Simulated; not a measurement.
# BP (F-43m): phonons and vibrational spectra, part 2 of 2

How does BP (F-43m) vibrate, and is this structure a minimum?

DFT PBE, scalar-relativistic, plane waves, PAW.

So far. Step 3 (Tight relaxation): The forces vanish by symmetry and the pressure is 0.005 GPa, within the tolerances set. The cell now holds 11.76 Å³/atom. The relaxed cell has a = 4.548 Å (conventional setting).

**4. Modes at Γ**

The zone centre is the only wavevector solved here; it holds the modes that light can see, as far as symmetry allows. The response to a homogeneous field gives the Born charges and the dielectric tensor.

input.yaml

```yaml
crystal:
  lattice:
    - [0.0, 2.2741906488, 2.2741906488]
    - [2.2741906488, 0.0, 2.2741906488]
    - [2.2741906488, 2.2741906488, 0.0]
  atoms:
    - { symbol: B, position: [0.0, 0.0, 0.0] }
    - { symbol: P, position: [0.25, 0.25, 0.25] }
kpoints:
  mp_grid: { grid: [10, 10, 10] }
hamiltonian:
  xc: pbe
scf:
  occupations: { method: fixed }
output:
  eigenvalues: true
phonons:
  method: dfpt
  dielectric: true
  rigid_motions: translations
```

Launch:

```bash
$ dft run input.yaml --threads 4 --pin off --max-ram 7168MiB --backend cpu --events-out ev --progress --plain --runs-dir out
```

Numbers of over 12 decimals in the logs are rounded to 6 here.

The log of the run:

```text
[...]
Crystal: 2 atoms, lattice volume = 23.524 Å³
Basis set: ecut = 420 eV, 459 PW (Γ), exchange–correlation on 48×48×48 points (8 copies of the dense FFT grid, shifted against one another)
Bands: 8, of which v1, the nominal top of the filled ones, is band 4 counted from 1 (3 counted from 0)
Symmetry: 24 space group operations
k-points: 171 of 1000 (irreducible under 4 space group operations, time reversal used)
[...]
SCF iter   1: F=—  HF=-912.446926 eV  |F-HF|=—  |Δ(HF+E_count)|=         —  Δρ=1.56e-3  dr2=5.22e-4  ethr=1.77e-3  ⟨swp⟩=5.1  Hψ=10019  notcnv=0  defer=322
[...]
SCF iter   8: F=-912.447006 eV  HF=-912.447006 eV  |F-HF|=6.82e-13  |Δ(HF+E_count)|=  2.52e-10  Δρ=8.39e-8  dr2=1.99e-12  ethr=1.25e-12  ⟨swp⟩=10.8  Hψ=9643  notcnv=0
SCF 1 converged in 8 iterations: F = -912.447006 eV  dr2 = 1.99e-12
[...]
NSCF: frozen V_eff on 2 k-points
DFPT response loops at Γ: preconditioner auto → none (the input reference at scf.mixing.eps_inf says where Resta's filter doesn't serve); β = 0.50; Broyden in place of MSR1
── the response to a field inside a basis, on 10×10×10 k-points: an SCF that follows is theirs, and a resumed run solves both again ──
Bands: 5, of which v1, the nominal top of the filled ones, is band 4 counted from 1 (3 counted from 0)
k-points: 110 of 1000 (irreducible under 6 space group operations, time reversal used)
[...]
Eigensolver: Dense (110 Hₖ)
SCF iter   1: F=—  HF=-912.447671 eV  |F-HF|=—  |Δ(HF+E_count)|=         —  Δρ=1.47e-4  dr2=6.74e-7  ethr=1.00e-1
[...]
SCF iter   3: F=-912.447673 eV  HF=-912.447673 eV  |F-HF|=2.47e-8  |Δ(HF+E_count)|=   7.26e-7  Δρ=1.18e-5  dr2=3.69e-8  ethr=2.40e-9
SCF 1 converged in 3 iterations: F = -912.447673 eV  dr2 = 3.69e-8
[...]
SCF converged after 8 iterations
Free energy (F): -912.447006 eV
[...]
Internal energy: -912.447006 eV  (E = F + TS)
E sigma→0 (E₀):  -912.447006 eV
Fermi energy:    9.170946 eV
[...]
--- Band table (eV; the first three rows and the last of 171) ---
[...]
--- Phonons (Γ-DFPT): 2 representative perturbations + reference, on 171 of 1000 k-points (Σ response iterations 6) ---
  k mesh reduced under 4 symmetry operations, with k and −k counted as one. Each operation leaves every solved perturbation unchanged. A smaller set is not considered because the run solves the response to a homogeneous field
  ASR residual: 2.736e-5 → 0.000e0 eV/Å²; symmetrization residual: 1.943e-7 eV/Å²
  ASR residual per site (eV/Å²): 1.69e-5 2.74e-5
  Γ frequencies (cm⁻¹): 0.00 0.00 0.00 799.62 799.62 799.62
  ε∞ (high-frequency dielectric tensor):
        9.157619    -0.000000    -0.000000
       -0.000000     9.157619     0.000000
       -0.000000     0.000000     9.157619
  ε⁰ (static dielectric tensor: ions relaxed, cell fixed):
        9.256385    -0.000000    -0.000000
       -0.000000     9.256385     0.000000
       -0.000000     0.000000     9.256385
  ε⁰ − ε∞ (ionic part):
        0.098766    -0.000000     0.000000
       -0.000000     0.098766     0.000000
        0.000000     0.000000     0.098766
  softest optical mode at Γ: 799.62 cm⁻¹; the repairs (sum rule, projections) moved no ω² at Γ by more than (0.67 cm⁻¹)²
  Born effective charges Z* (e; rows j = field, columns β = displacement):
    site 0:
        -0.49185    0.00000    0.00000
        -0.00000   -0.49185   -0.00000
        -0.00000   -0.00000   -0.49185
    site 1:
         0.49185   -0.00000   -0.00000
         0.00000    0.49185    0.00000
         0.00000    0.00000    0.49185
  Z* charge neutrality: 5.596e-5 e pre-enforcement
  solved inside a basis spanned on kpoints, on 10×10×10 k-points, its susceptibility summed on 14×14×14: ε∞ is read to err by 2.7e-2, Z* by 5.4e-3 e (field_mesh: kpoints solves on kpoints); Z* is corrected for what the basis lacks
  optical modes at Γ without the LO–TO term, one row a degenerate level:
      ω (cm⁻¹)  modes    IR ((D/Å)²/amu)
        799.62      3             2.0895
  optical modes at Γ + LO–TO along q̂ = [1.0000, 0.0000, 0.0000]:
      ω (cm⁻¹)  modes    IR ((D/Å)²/amu)
        799.62      2             1.3930
        803.92      1             0.6965
  optical modes at Γ + LO–TO along q̂ = [0.0000, 1.0000, 0.0000]:
      ω (cm⁻¹)  modes    IR ((D/Å)²/amu)
        799.62      2             1.3930
        803.92      1             0.6965
  optical modes at Γ + LO–TO along q̂ = [0.0000, 0.0000, 1.0000]:
      ω (cm⁻¹)  modes    IR ((D/Å)²/amu)
        799.62      2             1.3930
        803.92      1             0.6965
```

The job ended after 6.2 s (4 threads of Arm Neoverse V2, shared host; peak memory 0.44 GiB; 22 s of CPU time).

Reading the cycles: dr2 is the Hartree energy of the density residual (eV), the measure of convergence; HF is the Harris–Foulkes estimate of the energy, which meets the free energy F at convergence.

This step gave:

```yaml
sum_rule_residual_before_enforcement: 2.74e-5 eV/Å²
miss_of_the_charge_sum_rule: 5.60e-5 e
estimated_error_of_the_dielectric_tensor: 0.02708
estimated_error_of_the_born_charges: 0.005440 e
point_group: -43m
highest_optical_mode_at_the_zone_centre_no_lo_to_term: 799.6 cm⁻¹
lowest_optical_zone_centre_mode: 799.6 cm⁻¹
mean_high_frequency_dielectric_constant: 9.158
largest_born_charge_third_of_the_trace: -0.4919 e
mean_static_dielectric_constant: 9.256
top_of_the_zone_centre_spectrum_with_the_field: 803.9 cm⁻¹
```

Without the LO-TO term. Patterns of degenerate modes are one choice out of their space. Modes at Γ, with each element's share of the kinetic energy:

| mode | frequency (cm⁻¹) | symmetry | B % | P % |
| --- | --- | --- | --- | --- |
| 1 | 0.0 | acoustic | 26 | 74 |
| 2 | 0.0 | acoustic | 26 | 74 |
| 3 | 0.0 | acoustic | 26 | 74 |
| 4 | 799.6 | T2 | 74 | 26 |
| 5 | 799.6 | T2 | 74 | 26 |
| 6 | 799.6 | T2 | 74 | 26 |

Displacements in mode 5 (799.6 cm⁻¹), the largest set to 1:
```
B1   0.00  1.00  0.00
P2   0.00 -0.35  0.00
```

Optical modes at the zone centre, without and with the macroscopic field of the longitudinal modes; each column is sorted by frequency, so a row need not hold one and the same mode. Modes with and without the field, by row:

| rank among optical modes | no field (cm⁻¹) | q along (1, 0, 0) (cm⁻¹) |
| --- | --- | --- |
| 1 | 799.6 | 799.6 |
| 2 | 799.6 | 799.6 |
| 3 | 799.6 | 803.9 |

Born charge (rows field, columns displacement) (e), principal values of the symmetric part by kind of site:

| atom | atoms with these values | low | middle | high | mean |
| --- | --- | --- | --- | --- | --- |
| B1 | 1 | -0.4919 | -0.4919 | -0.4919 | -0.4919 |
| P2 | 1 | 0.4919 | 0.4919 | 0.4919 | 0.4919 |

In full for P2:

```
0.4919 0.0000 0.0000
0.0000 0.4919 0.0000
0.0000 0.0000 0.4919
```

High-frequency dielectric tensor:

```
9.16 0.00 0.00
0.00 9.16 0.00
0.00 0.00 9.16
```

Static dielectric tensor (ions relaxed, fixed cell):

```
9.26 0.00 0.00
0.00 9.26 0.00
0.00 0.00 9.26
```

Transverse modes. Lines of the infrared spectrum (strongest = 100):

| position (cm⁻¹) | label | relative intensity |
| --- | --- | --- |
| 800 | T2 | 100 |

Before it was imposed, the acoustic sum rule was missed by 2.7e-5 eV/Å² and the charge sum rule by 5.6e-5 e. Small misses are needed for a sound result but don't prove that mesh and cutoff are converged. The lowest optical mode is real, 800 cm⁻¹.

**5. Outcome**

```
space group after relaxation (within 0.01 Å)            : F-43m
volume per atom                                         : 11.8 Å³
gap on the k-mesh                                       : 1.25 eV
highest optical mode at the zone centre (no LO-TO term) : 800 cm⁻¹
top of the zone-centre spectrum with the field          : 804 cm⁻¹
lowest optical zone-centre mode                         : 800 cm⁻¹
mean high-frequency dielectric constant                 : 9.16
mean static dielectric constant                         : 9.26
largest Born charge (third of the trace)                : -0.492 e
imaginary modes at Γ (the only wavevector solved)       : none
```

What this shows: The structure is stable against zone-centre distortions, since no mode there is imaginary; other wavevectors were not solved, so zone-boundary instabilities are untested. Without the field, the optical modes at Γ form one degenerate level at 800 cm⁻¹. No dispersion was computed. The highest mode in this list at Γ, 799.6 cm⁻¹, is mostly motion of B (74 % of the kinetic energy). With the macroscopic field of the longitudinal modes the top of the zone-centre spectrum lies at 804 cm⁻¹, against 800 cm⁻¹ without it. Lattice motion raises the mean dielectric constant from 9.158 to 9.256. The strongest infrared line is at 800 cm⁻¹. These are harmonic frequencies at zero temperature: anharmonic shifts, linewidths and thermal expansion are left out.

Calculation against experiment:

| quantity | measured | PBE, PAW |
| --- | --- | --- |
| lattice constant a (Å) | 4.5383 | 4.548 (+0.2 %) |
| Raman mode, TO at Gamma (T2), ambient … (cm⁻¹) | 794 | 800 (+0.7 %) |

Measured values from arxiv:1906.04101 (2019) and arxiv:1505.05714 (2015).

Verdict: The lattice constant a is off by +0.2 %: good agreement. The Raman mode is off by +0.7 %: good agreement. The grades are ours: good and fair within 0.7 and 1.5 % for the lattice constant a and 3 and 7 % for the Raman mode. For lattice constants and Raman mode the calculation has a static lattice, without zero-point motion or thermal expansion (measured at up to 300 K).

[Logs are printed without paths, hosts, clocks, repeated set-up lines and the standing remarks that a program may print on its own settings, such as how far it seeks lower states.]

[Hosts, paths, dates, database ids (printed as entryN), source tags and the programs' standing remarks are cut or masked in the printed files.]
